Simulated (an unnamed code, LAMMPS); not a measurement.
# Localised basis functions on aqueous Ca2+ and triflate, 1.2 mol of salt per kg of water at 300 K (152 atoms)

Wanted: errors and times of a linear-scaling basis for aqueous Ca2+ and triflate, 1.2 mol of salt per kg of water at 300 K (152 atoms). A setting counts as converged where the r.m.s. difference of forces stays under 1 % of the r.m.s. force.

Calculated with the unnamed code; Kohn-Sham DFT, PBE+D4, PAW (set soft_2), plane waves.

## Step 1: Set-up

The cell holds 152 atoms: 51 O, 2 S, 2 C, 6 F, 90 H and 1 Ca. Cell: a = 11.629 Å, b = 11.629 Å, c = 11.629 Å, α = 90.0°, β = 90.0°, γ = 90.0°. 45 H2O, 1 Ca2+, 2 triflate placed at random, at 1.21 g/cm³; overlaps pushed apart, then 10 ps at 420 K with divalent ions of Li, Roberts, Chakravorty and Merz (J. Chem. Theory Comput. 9, 2733 (2013)); MMFF94 bonds, angles, torsions, charges and radii (Halgren, J. Comput. Chem. 17, 490 (1996)) in harmonic and 12-6 forms; SPC/E water (Berendsen, Grigera and Straatsma, J. Phys. Chem. 91, 6269 (1987)). Snapshot after 20 ps at 300 K and fixed volume.

What the set-up can't give: The network of contacts between molecules at the start is that of the classical potential that made the cell, and needn't be the one that DFT or experiment would give. The density was typed from a rule of thumb and may lie off the real one at this temperature. The Brillouin zone is sampled at Γ only, in a cell whose shortest periodic width is 12 Å.

## Step 2: How the cell was made

A classical potential makes the cell.

This step: classical MD, divalent ions of Li, Roberts, Chakravorty and Merz (J. Chem. Theory Comput. 9, 2733 (2013)); MMFF94 bonds, angles, torsions, charges and radii (Halgren, J. Comput. Chem. 17, 490 (1996)) in harmonic and 12-6 forms; SPC/E water (Berendsen, Grigera and Straatsma, J. Phys. Chem. 91, 6269 (1987)) (LAMMPS 22 Jul 2025 - Update 4).

in.lmp

```
# aqueous Ca2+ and triflate, 1.2 mol of salt per kg of water
units real
atom_style full
boundary p p p
bond_style harmonic
angle_style harmonic
dihedral_style opls
improper_style harmonic
special_bonds lj 0 0 0.5 coul 0 0 0.75
read_data data.lmp
neigh_modify delay 0 every 1 check yes one 4000
comm_modify cutoff 12.0
timestep 0.5
thermo_style custom step time temp pe press density
thermo_modify norm yes
# push overlapping molecules apart
pair_style soft 2.6
pair_coeff * * 0.0
variable a equal ramp(1,60)
fix ad all adapt 1 pair soft a * * v_a
velocity all create 420 348756 mom yes dist gaussian
fix lim all nve/limit 0.03
fix lan all langevin 420 420 50 348757 zero yes
thermo 1000
run 3000 post no
unfix ad
pair_style lj/cut/coul/long 9.0
pair_modify mix arithmetic tail yes
pair_coeff 1 1 0.0763 3.0960   # O
pair_coeff 2 2 0.2681 3.4180   # S
pair_coeff 3 3 0.0678 3.3680   # C
pair_coeff 4 4 0.0801 2.5590   # F
pair_coeff 5 5 0.1553 3.1660   # O
pair_coeff 6 6 0.0000 1.0000   # H
# [... 20 lines left out ...]
compute msd all msd com yes
thermo 5000
fix md all nvt temp 300 300 100
run 20000 post no
print "== T300: mean square displacement over the hold $(c_msd[4]:%.2f) A^2"
unfix md
uncompute msd
write_dump all custom T300.dump id type xs ys zs modify sort id
```

Run with:

```
$ lmp -in in.lmp -log none -nocite
```

Numbers of over 12 decimals in the logs are rounded to 6 here.

Log:

```text
LAMMPS (22 Jul 2025 - Update 4)
Reading data file ...
  orthogonal box = (0 0 0) to (11.62932 11.62932 11.62932)
  152 atoms
  orthogonal box = (0 0 0) to (11.62932 11.62932 11.62932)
  104 bonds
  69 angles
  18 dihedrals
WARNING: Bond/angle/dihedral extent > half of periodic box length
   Step          Time           Temp          PotEng         Press         Density
         0   0              420            0.34023533     1460.395       1.2129993
      1000   500            387.10562      0.97508256     26219.999      1.2129993
      2000   1000           399.78352      0.99161717     37283.012      1.2129993
      3000   1500           365.95666      0.86737219     48808.834      1.2129993
PPPM initialization ...
WARNING: System is not charge neutral, net charge = -0.0002
  G vector (1/distance) = 0.30974619
  grid = 8 8 8
  estimated relative force accuracy = 5.1491052e-05
[... 29 lines left out ...]
WARNING: Bond/angle/dihedral extent > half of periodic box length
   Step          Time           Temp          PotEng         Press         Density
[... 4 lines left out ...]
WARNING: Bond/angle/dihedral extent > half of periodic box length
WARNING: Bond/angle/dihedral extent > half of periodic box length
   Step          Time           Temp          PotEng         Press         Density
[... 2 lines left out ...]
     25000   24000          322.42765     -4.44578        49.145666      1.2129993
     30000   29000          276.38783     -4.3135442     -2412.2451      1.2129993
     35000   34000          301.31821     -4.257997       13.315402      1.2129993
     37000   36000          309.9646      -4.2941692     -3201.1375      1.2129993
WARNING: Bond/angle/dihedral extent > half of periodic box length
== T300: mean square displacement over the hold 9.96 A^2
```

The input also reads data.lmp (atoms, bonds and types; not printed here).

## Step 3: Plane-wave single point

The first run uses the default basis; a harder plane-wave run follows as the reference for the support functions.

input.yaml

```yaml
crystal:
  lattice:
    - [11.62932, 0.0, 0.0]
    - [0.0, 11.62932, 0.0]
    - [0.0, 0.0, 11.62932]
  atoms:
    - { symbol: O, position: [0.92687, 0.2596, 0.93709] }
    - { symbol: S, position: [0.98012, 0.27541, 0.82716] }
    - { symbol: O, position: [0.10035, 0.23276, 0.82962] }
    - { symbol: O, position: [0.91369, 0.22661, 0.73556] }
    - { symbol: C, position: [0.98467, 0.43435, 0.81489] }
    - { symbol: F, position: [0.08261, 0.47964, 0.76192] }
    - { symbol: F, position: [0.98194, 0.48814, 0.92007] }
    - { symbol: F, position: [0.8886, 0.47227, 0.75342] }
    - { symbol: O, position: [0.584, 0.83443, 0.64323] }
    - { symbol: S, position: [0.53477, 0.79554, 0.53411] }
    - { symbol: O, position: [0.4281, 0.7377, 0.55503] }
    - { symbol: O, position: [0.52393, 0.89402, 0.45566] }
    - { symbol: C, position: [0.63531, 0.68315, 0.46853] }
    - { symbol: F, position: [0.74938, 0.69539, 0.4921] }
    - { symbol: F, position: [0.63901, 0.68618, 0.35138] }
    - { symbol: F, position: [0.60726, 0.57031, 0.49687] }
    - { symbol: O, position: [0.29274, 0.71638, 0.90708] }
    - { symbol: H, position: [0.30872, 0.63937, 0.87232] }
    - { symbol: H, position: [0.3492, 0.77375, 0.87682] }
    - { symbol: O, position: [0.15037, 0.04625, 0.95049] }
    - { symbol: H, position: [0.15102, 0.11752, 0.90239] }
    - { symbol: H, position: [0.14522, 0.97725, 0.89943] }
    - { symbol: O, position: [0.6324, 0.47944, 0.81786] }
    - { symbol: H, position: [0.55539, 0.51271, 0.79896] }
    - { symbol: H, position: [0.65894, 0.42985, 0.75282] }
    - { symbol: O, position: [0.11391, 0.86029, 0.81556] }
    - { symbol: H, position: [0.16572, 0.87645, 0.74886] }
    - { symbol: H, position: [0.14847, 0.79852, 0.86439] }
    - { symbol: O, position: [0.55292, 0.095, 0.91949] }
    - { symbol: H, position: [0.49988, 0.1306, 0.97705] }
    - { symbol: H, position: [0.51983, 0.10395, 0.84063] }
    - { symbol: O, position: [0.00595, 0.1196, 0.13494] }
    [... 114 atom lines left out ...]
    - { symbol: H, position: [0.1128, 0.39702, 0.24956] }
    - { symbol: H, position: [0.03141, 0.3848, 0.13579] }
    - { symbol: O, position: [0.77576, 0.07558, 0.95895] }
    - { symbol: H, position: [0.81019, 0.1512, 0.93681] }
    - { symbol: H, position: [0.69129, 0.07674, 0.94287] }
    - { symbol: Ca, position: [0.9384, 0.03015, 0.31192] }
kpoints:
  mp_grid: { grid: [1, 1, 1] }
hamiltonian:
  xc: pbe
  dispersion: d4
scf:
  occupations: { method: fixed }
output:
  forces: true
  stress: true
  populations: true
  dos:
    method: { smearing: { sigma: 0.08 } }
    de: 0.1
    projected: { site_lists: { C: [C], Ca: [Ca], F: [F], H: [H], O: [O] } }
  eigenvalues: true
  write_density: true
  write_potential: true
  volumetric_format: npy
```

Run with:

```
$ dft run input.yaml --threads 8 --pin off --max-ram 15872MiB --backend cpu --events-out ev --progress --plain --runs-dir out
```

Log:

```text
Engine: dft, x86_64-unknown-linux-gnu
Pseudopotentials: kind: paw
Pseudopotential: O, paw, valence charge 6, recommended cutoff 420 eV (normal), O.paw
Pseudopotential: S, paw, valence charge 6, recommended cutoff 420 eV (normal), S.paw
Pseudopotential: C, paw, valence charge 4, recommended cutoff 420 eV (normal), C.paw
Pseudopotential: F, paw, valence charge 7, recommended cutoff 420 eV (normal), F.paw
Pseudopotential: H, paw, valence charge 1, recommended cutoff 420 eV (normal), H.paw
Pseudopotential: Ca, paw, valence charge 10, recommended cutoff 420 eV (normal), Ca.paw
Functional definition: PBE
  parameter kappa = 0.804
  parameter beta = 0.066725
  exchange = pbe_x(kappa = kappa, mu = beta*pi^2/3)
  correlation = pbe_c(beta = beta)
Crystal: 152 atoms, lattice volume = 1572.762 Å³
Basis set: ecut = 420 eV, 30839 PW (Γ), exchange–correlation on 160×160×160 points (8 copies of the dense FFT grid, shifted against one another)
Bands: 386, of which v1, the nominal top of the filled ones, is band 234 counted from 1 (233 counted from 0)
Symmetry: 1 space group operations
Space group: P1 (ITA 1), of the structure as read, at distance tolerance 1.2e-4 Å
k-points: 1
Non-local potential: O, projectors of the file, l = 0: 2, l = 1: 2, l = 2: 1
Non-local potential: S, projectors of the file, l = 0: 2, l = 1: 2, l = 2: 2
Non-local potential: C, projectors of the file, l = 0: 2, l = 1: 2, l = 2: 1
Non-local potential: F, projectors of the file, l = 0: 2, l = 1: 2, l = 2: 1
Non-local potential: H, projectors of the file, l = 0: 2, l = 1: 1
Non-local potential: Ca, projectors of the file, l = 0: 3, l = 1: 2, l = 2: 2
PAW form: soft (Blöchl's): semilocal exchange-correlation on the pseudo side does not see the compensation charge
PAW one-centre angular grid: O, 110 points (default); XC on 64 Gauss nodes
PAW one-centre angular grid: S, 110 points (default); XC on 64 Gauss nodes
PAW one-centre angular grid: C, 110 points (default); XC on 64 Gauss nodes
PAW one-centre angular grid: F, 110 points (default); XC on 64 Gauss nodes
PAW one-centre angular grid: H, 110 points (default); XC on 64 Gauss nodes
PAW one-centre angular grid: Ca, 110 points (default); XC on 64 Gauss nodes
Initial density: superposition of atomic densities (neutral atoms: chi_scale 0, normalization atom), corrected by the library's trained network
Initial wavefunctions: pseudopotential atomic-orbital guess
Functional: x = pbe(κ = 0.804, μ = 0.219515), c = pbe(β = 0.066725)
SCF iter   1: F=—  HF=-39359.930548 eV  |F-HF|=—  |Δ(HF+E_count)|=         —  Δρ=3.89e-3  dr2=4.67e-1  ethr=1.77e-3  ⟨swp⟩=5.0  Hψ=1450  notcnv=0  defer=149
preconditioner: auto → Resta (q_TF=auto, 2.229 Å⁻¹)  ε∞=2.3  [insulator: Δε(μ)=4.182 eV  Ē_g=17.446 eV  n_scr=304 (ndim 8)  ℏωp=19.9 eV  f_vac=0.270  ε∞_Penn≈2.3]
SCF iter   2: F=—  HF=-39359.752456 eV  |F-HF|=—  |Δ(HF+E_count)|=   1.78e-1  Δρ=2.18e-3  dr2=9.71e-2  ethr=9.98e-5  ⟨swp⟩=3.0  Hψ=616  notcnv=0  defer=150
SCF iter   3: F=—  HF=-39359.711603 eV  |F-HF|=—  |Δ(HF+E_count)|=   4.09e-2  Δρ=1.15e-3  dr2=2.92e-2  ethr=2.07e-5  ⟨swp⟩=3.0  Hψ=474  notcnv=0  defer=150
SCF iter   4: F=—  HF=-39359.701558 eV  |F-HF|=—  |Δ(HF+E_count)|=   1.00e-2  Δρ=3.57e-4  dr2=3.20e-3  ethr=6.24e-6  ⟨swp⟩=3.0  Hψ=672  notcnv=0  defer=150
SCF iter   5: F=—  HF=-39359.700829 eV  |F-HF|=—  |Δ(HF+E_count)|=   7.29e-4  Δρ=1.73e-4  dr2=4.41e-4  ethr=6.85e-7  ⟨swp⟩=2.0  Hψ=467  notcnv=0  defer=150
SCF iter   6: F=—  HF=-39359.700772 eV  |F-HF|=—  |Δ(HF+E_count)|=   5.68e-5  Δρ=8.50e-5  dr2=9.25e-5  ethr=9.42e-8  ⟨swp⟩=2.0  Hψ=470  notcnv=0  defer=150
SCF iter   7: F=—  HF=-39359.701275 eV  |F-HF|=—  |Δ(HF+E_count)|=   5.03e-4  Δρ=2.70e-5  dr2=9.49e-6  ethr=1.98e-8  ⟨swp⟩=2.0  Hψ=462  notcnv=0  defer=149
SCF iter   8: F=—  HF=-39359.701276 eV  |F-HF|=—  |Δ(HF+E_count)|=   1.17e-6  Δρ=1.17e-5  dr2=2.01e-6  ethr=2.03e-9  ⟨swp⟩=3.0  Hψ=466  notcnv=0  defer=149
SCF iter   9: F=—  HF=-39359.701276 eV  |F-HF|=—  |Δ(HF+E_count)|=   1.41e-7  Δρ=2.89e-6  dr2=1.36e-7  ethr=4.30e-10  ⟨swp⟩=2.0  Hψ=464  notcnv=0  defer=149
SCF iter  10: F=-39359.701276 eV  HF=-39359.701276 eV  |F-HF|=2.10e-8  |Δ(HF+E_count)|=   5.33e-8  Δρ=1.74e-6  dr2=3.70e-8  ethr=2.14e-11  ⟨swp⟩=24.0  Hψ=3888  notcnv=0
SCF 1 converged in 10 iterations: F = -39359.701276 eV  dr2 = 3.70e-8
  greatest PAW one-centre occupation: 0.995 electrons in one spin orbital (limit 2), on the Ca atom at site 151 (counted from 0), in its partial waves of l = 0
WARN: The input density's exchange-correlation potential varies sharply where the density is thin. Do not read a vacuum level from v_tot or v_xc, or from such a field of the output density. On a cell that repeats whose density bears no net charge and no dipole along the vacuum's axis use v_es (v_loc + v_h of the components); [...]
SCF converged after 10 iterations
Free energy (F): -39359.701276 eV
Harris-Foulkes:  -39359.701276 eV  (|F-HF|=2.10e-8)
Internal energy: -39359.701276 eV  (E = F + TS)
E sigma→0 (E₀):  -39359.701276 eV
Fermi energy:    -1.233337 eV
--- Per-component energies (eV) ---
  E_band       = -4548.416169
  E_kinetic    = 12064.554010
  E_local      = -40777.581257  (includes V_loc(G=0)·N_el)
  E_nonlocal   = 3210.680903
  E_hartree    = 15103.052868
  E_xc         = -5428.962941
  E_vxc        = -6858.344116  (∫ρ·V_xc dr)
  E_paw        = -11594.915702  (= ΣΔE_a)
  E_vpaw       = -2393.851653  (= ΣTr[D̂ρ^β])
  E_aug_tail   = 0.035281  (compensation charges beyond the density's cutoff)
  E_ewald      = -11930.900266
  E_disp       = -5.664172  (pairwise vdW)
  E_smearing   = -0.000000  (= −TS)
  E_closure    = -0.000000  (closes the sum)
  Σ components = -39359.701276   (vs F -39359.701276, Δ=0.00e0)
--- Forces (eV/Å), atoms counted from 1 ---
  atom   1  O     -1.16465962    -0.13370251     1.49884481
  atom   2  S      3.09422223    -0.50454486     1.25882347
  atom   3  O     -1.35014326     0.94427293     0.07082617
  atom   4  O     -0.05279097     0.23063540    -1.84261657
  atom   5  C      0.63328870     3.53553385    -0.56679508
  atom   6  F     -1.64534841    -1.35823956     0.42477203
  atom   7  F     -0.19887073    -1.13874850    -1.15090894
  atom   8  F      1.34300237    -0.75977359     0.72328174
  atom   9  O      0.73854589    -1.13832584     0.93341501
  atom  10  S      0.07701156     1.98059523    -0.50458353
  atom  11  O     -0.91763757    -1.20731952    -0.39047990
  atom  12  O      0.46826225    -1.13979847     0.20669997
  atom  13  C      2.06251217    -2.21207714    -1.89285612
  atom  14  F     -0.71331646     0.53733309     1.36815481
[...]
atom 151  H      0.05244774     0.55472582    -0.12836968
  atom 152  Ca    -0.45626499    -0.03574822    -0.16817285
  max |Σ_I F_I| component: 2.50e-5 eV/Å
--- Stress (GPa, compression-positive) ---
       -1.795763       0.626836       0.150379
        0.626836      -2.354063       0.115639
        0.150379       0.115639      -1.963973
  P = ⅓ Tr σ = -2.0379 GPa (-20.379 kbar)
--- Band table (eV) ---
  k-point 0: bands = ["-39.0812", "-28.5887", "-28.5780", "-26.6185", [... 370 levels ...], "11.1889", "11.2063", "11.2363", "11.3383", "11.3582", "11.3775", "11.4004", "11.4622", "11.4923", "11.4978", "11.5593", "11.5891"]
--- Löwdin populations: 152 sites ---
  site symbol       q [e]
     0      O      6.7207
     1      S      3.6798
     2      O      6.6813
[...]
151     Ca      8.2674
  spilling = 0.011823 (of n_electrons = 468.000000)
```

Elapsed: 18 s, on 8 threads of Intel Xeon Platinum 8259CL at 2.50GHz (Skylake/Cascade Lake), shared host; peak memory 2.2 GiB.

In the SCF lines HF is the Harris–Foulkes energy and dr2 the Hartree energy of the density residual, in eV; the loop may stop once dr2 is under the threshold and the program's other checks hold. Hψ counts applications of the Hamiltonian.

The program notes that the exchange-correlation potential is rough where the density is thin.

The run gave:

* free energy: -39359.7013 eV
* free energy per atom: -258.9454 eV/atom
* SCF cycles: 10
* pressure: -2.038 GPa
* r.m.s. force component: 0.6667 eV/Å
* longest force: 3.636 eV/Å
* Fermi energy: -1.233 eV
* gap (highest filled to lowest empty level): 3.934 eV
* spilling of the projection: 0.01182

The r.m.s. force component of 0.67 eV/Å sets the scale for the differences below.

## Step 4: Plane waves at 750 eV (750 eV)

A harder cutoff gives the support functions a reference with less basis error.

input.yaml, the sections that differ from step 3:

```yaml
output:
  forces: true
  eigenvalues: true
basis:
  ecutwfc: "750 eV"
# crystal, kpoints, hamiltonian, scf: as in step 3
```

Log:

```text
[...]
Crystal: 152 atoms, lattice volume = 1572.762 Å³
Basis set: ecut = 750 eV, 73223 PW (Γ), exchange–correlation on 216×216×216 points (8 copies of the dense FFT grid, shifted against one another)
Bands: 386, of which v1, the nominal top of the filled ones, is band 234 counted from 1 (233 counted from 0)
Symmetry: 1 space group operations
[...]
k-points: 1
[...]
SCF iter   1: F=—  HF=-39360.692573 eV  |F-HF|=—  |Δ(HF+E_count)|=         —  Δρ=4.10e-3  dr2=4.72e-1  ethr=1.77e-3  ⟨swp⟩=5.0  Hψ=1450  notcnv=0  defer=149
[...]
SCF iter   3: F=—  HF=-39360.478030 eV  |F-HF|=—  |Δ(HF+E_count)|=   3.99e-2  Δρ=1.16e-3  dr2=2.94e-2  ethr=2.10e-5  ⟨swp⟩=3.0  Hψ=475  notcnv=0  defer=35
automatic band count: iteration 3 solves 271 bands in place of 386: the levels show a gap, and the empty bands left out lie too high to hold charge; the band table lists the bands solved (type scf.n_extra_bands for more)
SCF iter   4: F=—  HF=-39360.467881 eV  |F-HF|=—  |Δ(HF+E_count)|=   1.01e-2  Δρ=3.54e-4  dr2=3.17e-3  ethr=6.28e-6  ⟨swp⟩=3.0  Hψ=542  notcnv=0  defer=35
SCF iter   5: F=—  HF=-39360.467134 eV  |F-HF|=—  |Δ(HF+E_count)|=   7.47e-4  Δρ=1.82e-4  dr2=4.77e-4  ethr=6.78e-7  ⟨swp⟩=2.0  Hψ=467  notcnv=0  defer=35
[...]
SCF iter   9: F=—  HF=-39360.469572 eV  |F-HF|=—  |Δ(HF+E_count)|=   2.14e-7  Δρ=2.83e-6  dr2=1.38e-7  ethr=4.14e-10  ⟨swp⟩=2.0  Hψ=464  notcnv=0  defer=34
SCF iter  10: F=-39360.469572 eV  HF=-39360.469572 eV  |F-HF|=2.26e-8  |Δ(HF+E_count)|=   5.74e-8  Δρ=1.71e-6  dr2=3.66e-8  ethr=2.14e-11  ⟨swp⟩=15.0  Hψ=1424  notcnv=0
SCF 1 converged in 10 iterations: F = -39360.469572 eV  dr2 = 3.66e-8
[...]
SCF converged after 10 iterations
Free energy (F): -39360.469572 eV
[...]
Internal energy: -39360.469572 eV  (E = F + TS)
E sigma→0 (E₀):  -39360.469572 eV
Fermi energy:    -1.233865 eV
[...]
Σ components = -39360.469572   (vs F -39360.469572, Δ=0.00e0)
--- Forces (eV/Å), atoms counted from 1 ---
  atom   1  O     -1.16582552    -0.13137134     1.49948593
  atom   2  S      3.09209636    -0.50375630     1.25944508
  atom   3  O     -1.34754772     0.94154603     0.07284532
  atom   4  O     -0.05268703     0.22939190    -1.84278942
[...]
atom 152  Ca    -0.45605459    -0.03570818    -0.16849033
  max |Σ_I F_I| component: 4.49e-5 eV/Å
--- Band table (eV) ---
[...]
```

The job ended after 16 s (8 threads; peak memory 4.4 GiB; 1.9 min of CPU time).

Forces differ from the reference by 9.9 meV/Å r.m.s., 1.5 % of their size, over a tolerance of 1 %; the energy by -5.1 meV/atom. This is the tighter run, so the reference isn't converged in this setting (nor is this run shown to be).

(Continued in part 2 of 3.)

[Logs are printed without paths, hosts, clocks, repeated set-up lines and the standing remarks that a program may print on its own settings, such as how far it seeks lower states.]

[Hosts, paths, dates, database ids (printed as entryN), source tags and the programs' standing remarks are cut or masked in the printed files.]

[The MMFF94 radii named for the starting cell were scaled by 0.96; in molecules described by MMFF94, hydrogen bound to N, O or S took a small fixed 12-6 site in their place.]
